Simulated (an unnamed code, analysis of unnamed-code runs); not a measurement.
# A defect in a sheet: V_S in monolayer ZrS2, part 3 of 3

Question: what does V_S cost in monolayer ZrS2, which spin state does it take, and where do its states lie against the vacuum level? Model: a cell of 27 host atoms with 1 S taken out, with vacuum above and below.

unnamed code; plane-wave PAW DFT, PBEsol; supercells relaxed in a periodic cell with vacuum, the primitive cell and the final single points with the Coulomb interaction cut along the normal.

So far. Step 4 (Band edges against the vacuum level): The band edges were searched for over the zone, on the density of this mesh. The valence top lies 6.38 eV and the conduction bottom 5.34 eV below the vacuum level: a gap of 1.03 eV. Step 5 (Relaxing the neutral defect): With the common shift of the atoms taken out, the largest displacement is 0.33 Å, and the sheet with its defect is 0.20 Å thicker than the perfect one.

**6. Energies and states on the vacuum scale**

Level of this step: plane-wave PAW DFT, PBEsol, Coulomb cut-off along the normal; single point of a defect in a monolayer on the structure relaxed with PBEsol (unnamed code).

Single points with the cut-off give energies without the images along the normal, and levels against the vacuum; the images in the plane remain.

The cell differs from the one that the last finished run ended in (c 17.000 → 33.000 Å).

q0.point.pbesol/input.yaml reads:

```yaml
crystal:
  lattice:
    - [10.89796528, -8.5e-07, 0.0]
    - [-5.4489819, 9.43791521, 0.0]
    - [0.0, 0.0, 33.0]
  atoms:
    - { symbol: Zr, position: [-0.00201069, 0.33274323, 0.49995999] }
    - { symbol: S, position: [0.12161768, 0.23024637, 0.45609834] }
[... 3 atom lines left out ...]
    - { symbol: S, position: [0.2272974, 0.44727941, 0.5433167] }
[... 3 atom lines left out ...]
    - { symbol: Zr, position: [0.31981897, 0.30720582, 0.50643191] }
[... 2 atom lines left out ...]
    - { symbol: Zr, position: [0.32003756, 0.67986323, 0.50634352] }
    - { symbol: S, position: [0.55243284, 0.44712973, 0.54322718] }
[... 2 atom lines left out ...]
    - { symbol: S, position: [0.55266151, 0.77274531, 0.54329897] }
[... 3 atom lines left out ...]
    - { symbol: Zr, position: [0.69230796, 0.67970885, 0.50638811] }
[... 4 atom lines left out ...]
    - { symbol: S, position: [0.9039229, 0.78532623, 0.54539448] }
  periodic: [true, true, false]
basis:
  ecutwfc: 420
  xc_grid: 2
hamiltonian:
  xc: pbesol
kpoints:
  mp_grid: { grid: [2, 2, 1] }
scf:
  occupations: { method: fixed }
  max_iter: 60
output:
  forces: true
  eigenvalues: true
  eigenstates: { localisation: true }
  populations: true
  band_densities: [{ bands: [v1, v1] }, { bands: [c1, c1] }]
  write_density: true
  write_potential: true
  volumetric_format: npy
checkpoint:
  write: "../q0.point.pbesol.run"
  compress: false
  write_wavefunctions: false
  write_every: 100000
```

Run with:

```sh
$ dft run input.yaml --threads 4 --pin off --max-ram 9420MiB --backend cpu --events-out ev --progress --plain --runs-dir out
```

Numbers of over 12 decimals in the logs are rounded to 6 here.

The log of the run:

```text
[...]
Crystal: 26 atoms, lattice volume = 3394.184 Å³
Basis set: ecut = 420 eV, 66399 PW (Γ), exchange–correlation on 150×150×450 points (8 copies of the dense FFT grid, shifted against one another)
Bands: 131, of which v1, the nominal top of the filled ones, is band 105 counted from 1 (104 counted from 0)
Symmetry: 1 space group operations
[...]
k-points: 4
[...]
SCF iter   1: F=—  HF=-52240.255558 eV  |F-HF|=—  |Δ(HF+E_count)|=         —  Δρ=3.15e-3  dr2=7.77e-1  ethr=1.77e-3  ⟨swp⟩=7.5  Hψ=2691  notcnv=0  defer=92
[...]
SCF iter  11: F=-52240.114083 eV  HF=-52240.114083 eV  |F-HF|=1.53e-7  |Δ(HF+E_count)|=   6.36e-7  Δρ=9.73e-7  dr2=7.46e-8  ethr=4.76e-11  ⟨swp⟩=30.5  Hψ=6612  notcnv=0
SCF 1 converged in 11 iterations: F = -52240.114083 eV  dr2 = 7.46e-8
[...]
SCF converged after 11 iterations
Free energy (F): -52240.114083 eV
[...]
Internal energy: -52240.114083 eV  (E = F + TS)
E sigma→0 (E₀):  -52240.114083 eV
Fermi energy:    -5.219731 eV
[...]
--- Forces (eV/Å), atoms counted from 1 ---
  atom   1  Zr     0.01564859    -0.01418408     0.00028049
  atom   2  S     -0.00536463    -0.00202247    -0.00071863
  [... 3 atoms left out ...]
  atom   6  S     -0.00941019     0.00175718    -0.00614251
  [... 3 atoms left out ...]
  atom  10  Zr    -0.00400033     0.00677680    -0.01123959
  atom  11  S      0.00870296     0.00821495     0.00461664
  [... 1 atom left out ...]
  atom  13  Zr     0.01220296    -0.00812708     0.00610871
  atom  14  S      0.01177642    -0.00180745     0.00939606
  [... 2 atoms left out ...]
  atom  17  S     -0.00536095    -0.00239474    -0.00381989
  [... 3 atoms left out ...]
  atom  21  Zr    -0.01810860    -0.00429300    -0.00923503
  atom  22  S     -0.00107951    -0.01384500     0.00148673
  [... 2 atoms left out ...]
  atom  25  S     -0.01685133    -0.00085869    -0.00190616
  [... 1 atom left out ...]
  max |Σ_I F_I| component: 1.46e-4 eV/Å
--- Band table (eV) ---
[...]
[... further k-points left out ...]
--- Löwdin populations: 26 sites ---
  site symbol       q [e]
     0     Zr     11.2756
     1      S      6.3021
  [... 3 atoms left out ...]
     5      S      6.3417
  [... 3 atoms left out ...]
     9     Zr     11.3101
    10      S      6.3018
  [... 1 atom left out ...]
    12     Zr     11.3100
    13      S      6.3414
  [... 2 atoms left out ...]
    16      S      6.3417
  [... 3 atoms left out ...]
    20     Zr     11.3102
    21      S      6.3017
  [... 2 atoms left out ...]
    24      S      6.3016
  [... 1 atom left out ...]
  spilling = 0.006019 (of n_electrons = 210.000000)
--- Band densities, each state counted as filled ---
  window                                       electrons  max residual (eV)  cut levels
  bands: [v1, v1]                               2.000000             3.4e-9           0
  bands: [c1, c1]                               2.000000             4.8e-4           0
```

Wall time 61 s (4 threads of Arm Neoverse V2, shared host); peak memory 7.7 GiB.

With the cut-off the largest force on the relaxed structure is 0.024 eV/Å, so the structure stays at rest.

States next to the filling edge at the first k-point, on the run's own zero (eigenstates.tsv). The participation number counts the atoms that a state is spread over, of 26; bands count from 0.

```
spin  band  energy (eV)  occupation  participation  largest share on  share
both    99       -7.119        2.00           13.9               S25   0.11
both   100       -7.118        2.00           13.9               S22   0.10
both   101       -7.086        2.00           16.4               S23   0.08
both   102       -6.628        2.00           17.4               S23   0.09
both   103       -6.627        2.00           17.4               S20   0.10
both   104       -5.266        2.00           16.3               Zr4   0.10
both   105       -5.118        0.00           17.8               Zr4   0.10
both   106       -5.116        0.00           17.8              Zr15   0.09
both   107       -4.947        0.00           17.8               Zr4   0.09
both   108       -4.944        0.00           17.8               Zr7   0.11
both   109       -4.882        0.00           17.1              Zr18   0.10
```

Under PBEsol at the first k-point of a 2×2×1 Γ-centred mesh, the highest filled state is spread over 16 of 26 atoms, and the lowest empty one, 0.15 eV above it, is spread over 18 of 26 atoms.

Löwdin populations of the atoms near the centre, and their excess over far atoms of the same element, which can also hold differences between inequivalent host sites (the log counts sites from 0):

```
atom  distance from the centre (Å)  electrons  excess
Zr21                          2.86     11.310   0.010
Zr10                          2.87     11.310   0.010
Zr13                          2.87     11.310   0.010
 S14                          3.52      6.341   0.067
 S17                          3.52      6.342   0.067
  S6                          3.52      6.342   0.067
 S22                          3.52      6.302   0.027
 S11                          3.53      6.302   0.027
```

Smooth density of the highest filled band in the ca plane at fractional y = 0.556, through the centre, with atoms of S within 0.45 Å of it.

Values in units of 1e-2 Å⁻³, 13 rows by 16 columns, each cell a mean:
```
0.0 0.0 0.0 0.0 0.0 0.0 0.0 0.1 1.2 1.0 0.4 0.1 0.0 0.0 0.0 0.0
0.0 0.0 0.0 0.0 0.0 0.0 0.0 0.1 0.6 0.5 0.4 0.1 0.0 0.0 0.0 0.0
0.0 0.0 0.0 0.0 0.0 0.0 0.1 0.7 0.2 0.1 0.2 0.0 0.0 0.0 0.0 0.0
0.0 0.0 0.0 0.0 0.0 0.0 0.1 0.6 0.2 0.1 0.2 0.0 0.0 0.0 0.0 0.0
0.0 0.0 0.0 0.0 0.0 0.0 0.0 0.1 0.3 0.2 0.1 0.1 0.0 0.0 0.0 0.0
0.0 0.0 0.0 0.0 0.0 0.0 0.0 0.1 0.3 0.2 0.1 0.1 0.0 0.0 0.0 0.0
0.0 0.0 0.0 0.0 0.0 0.0 0.0 0.1 0.2 0.1 0.0 0.0 0.0 0.0 0.0 0.0
0.0 0.0 0.0 0.0 0.0 0.0 0.0 0.1 0.2 0.1 0.0 0.0 0.0 0.0 0.0 0.0
0.0 0.0 0.0 0.0 0.0 0.0 0.0 0.1 0.3 0.1 0.1 0.1 0.0 0.0 0.0 0.0
0.0 0.0 0.0 0.0 0.0 0.0 0.0 0.1 0.3 0.2 0.1 0.1 0.0 0.0 0.0 0.0
0.0 0.0 0.0 0.0 0.0 0.0 0.1 0.4 0.2 0.1 0.2 0.0 0.0 0.0 0.0 0.0
0.0 0.0 0.0 0.0 0.0 0.0 0.1 0.9 0.1 0.1 0.2 0.0 0.0 0.0 0.0 0.0
0.0 0.0 0.0 0.0 0.0 0.0 0.0 0.2 0.4 0.4 0.3 0.0 0.0 0.0 0.0 0.0
```
Columns run along c (16.0 Å, from fractional 0.21 to 0.70 of the cell), rows up along a (10.9 Å). Atoms in or near the plane, at fractional coordinates: S at (0.46, 0.12), S at (0.46, 0.77).

Smooth density of the lowest empty band in the ca plane at fractional y = 0.556, through the centre, with atoms of S within 0.45 Å of it.

Values in units of 1e-2 Å⁻³, 13 rows by 16 columns, each cell a mean:
```
0.0 0.0 0.0 0.0 0.0 0.0 0.0 0.1 1.6 1.0 0.2 0.0 0.0 0.0 0.0 0.0
0.0 0.0 0.0 0.0 0.0 0.0 0.0 0.1 0.7 0.5 0.3 0.0 0.0 0.0 0.0 0.0
0.0 0.0 0.0 0.0 0.0 0.0 0.1 0.9 0.2 0.2 0.2 0.0 0.0 0.0 0.0 0.0
0.0 0.0 0.0 0.0 0.0 0.0 0.1 0.7 0.3 0.2 0.3 0.0 0.0 0.0 0.0 0.0
0.0 0.0 0.0 0.0 0.0 0.0 0.0 0.1 0.5 0.7 0.3 0.0 0.0 0.0 0.0 0.0
0.0 0.0 0.0 0.0 0.0 0.0 0.0 0.0 0.3 0.4 0.4 0.0 0.0 0.0 0.0 0.0
0.0 0.0 0.0 0.0 0.0 0.0 0.0 0.0 0.1 0.1 0.1 0.0 0.0 0.0 0.0 0.0
0.0 0.0 0.0 0.0 0.0 0.0 0.0 0.0 0.1 0.1 0.0 0.0 0.0 0.0 0.0 0.0
0.0 0.0 0.0 0.0 0.0 0.0 0.0 0.0 0.3 0.3 0.3 0.0 0.0 0.0 0.0 0.0
0.0 0.0 0.0 0.0 0.0 0.0 0.0 0.1 0.5 0.8 0.3 0.0 0.0 0.0 0.0 0.0
0.0 0.0 0.0 0.0 0.0 0.0 0.1 0.5 0.4 0.2 0.3 0.0 0.0 0.0 0.0 0.0
0.0 0.0 0.0 0.0 0.0 0.0 0.2 1.2 0.2 0.1 0.2 0.0 0.0 0.0 0.0 0.0
0.0 0.0 0.0 0.0 0.0 0.0 0.0 0.2 0.5 0.4 0.3 0.0 0.0 0.0 0.0 0.0
```
Columns run along c (16.0 Å, from fractional 0.21 to 0.70 of the cell), rows up along a (10.9 Å). Atoms in or near the plane, at fractional coordinates: S at (0.46, 0.12), S at (0.46, 0.77).

Valence density in the ca plane at fractional y = 0.556, through the centre, with atoms of S within 0.45 Å of it. It is the smooth field of the valence electrons, not physical close to the nuclei.

Ten steps, logarithmic in the rise over the least value, from '0' (0.0 e/Å³) to '9' (1.0 e/Å³), each cell a mean:
```
00000000000000000012345567777887642100000000
00000000000000000012345567878887642100000000
00000000000000000123567776667776532000000000
00000000000000000135789987655554321000000000
00000000000000000247999997654433210000000000
00000000000000001257997998654432210000000000
00000000000000000247999997655544321000000000
00000000000000000135688876666766431000000000
00000000000000000013456666778887642100000000
00000000000000000001223445678887642100000000
00000000000000000000011234567776532000000000
00000000000000000000001123445555321000000000
00000000000000000000000122334433210000000000
00000000000000000000000122333333210000000000
00000000000000000000001123345554321000000000
00000000000000000000011234566766531000000000
00000000000000000001123345677887642100000000
00000000000000000012345556778887642100000000
00000000000000000124678776667776532000000000
00000000000000000246899987655554321000000000
00000000000000001257998998654433210000000000
00000000000000001257999997644432210000000000
00000000000000000246899987655544321000000000
00000000000000000124577776666666431000000000
```
Columns run along c (16.0 Å, from fractional 0.21 to 0.70 of the cell), rows up along a (10.9 Å). Atoms in or near the plane, at fractional coordinates: S at (0.46, 0.12), S at (0.46, 0.77).

Formation energy from total energies, with S (S12 rings, Pnnm; not the stable S8 form) as references:

```
total moment (μB)  formation energy (eV)
                0                   2.93
                2                   2.99
```

At the limits that the elements set: 2.93 eV (S-rich) and 0.57 eV (Zr-rich); other compounds of these elements are not counted.

**7. Outcome**

| Property | Result |
| --- | --- |
| valence top of the perfect sheet below vacuum | 6.38 eV |
| gap of the perfect sheet (PBEsol) | 1.03 eV |
| largest displacement, common shift taken out | 0.33 Å |
| atoms nearest to the centre | Zr 2.86, Zr 2.87, Zr 2.87, S 3.52, S 3.52, S 3.52, S 3.52, S 3.53, S 3.53, S 3.53, S 3.53, S 3.53 Å |
| formation energy, elements as references (PBEsol) | 2.93 eV |
| moment of the lowest state among those obtained | 0 μB |
| levels over 0.1 eV inside the gap, on about a quarter of the atoms or fewer | 0 |

In words: Under PBEsol the neutral defect costs 2.93 eV against the perfect sheet and the elements' reference phases, lowest with the moment held at 0 μB; the state with 2 μB lies 0.06 eV higher. At the first k-point no level inside the gap and clear of its edges is confined to about a quarter of the atoms or fewer. At the first k-point spread-out states at the conduction bottom hold 2.0 electrons: the defect gives electrons to the sheet's band, as a shallow donor does. The energy depends on the cell's size and k-points through band filling. Limits: the images lie 10.9 Å apart in the plane; semilocal functionals make the gap too small and spread bound carriers; Kohn–Sham levels are not transition levels, and excitons, strong in sheets, are left out; a free-standing sheet, no substrate.

[Logs are printed without paths, hosts, clocks, repeated set-up lines and the standing remarks that a program may print on its own settings, such as how far it seeks lower states.]

[Hosts, paths, dates, database ids (printed as entryN), source tags and the programs' standing remarks are cut or masked in the printed files.]

[Maps of the electrostatic potential energy from the unnamed code leave out the sawtooth potential of an applied field or a dipole correction, so their vacuum need not be flat.]
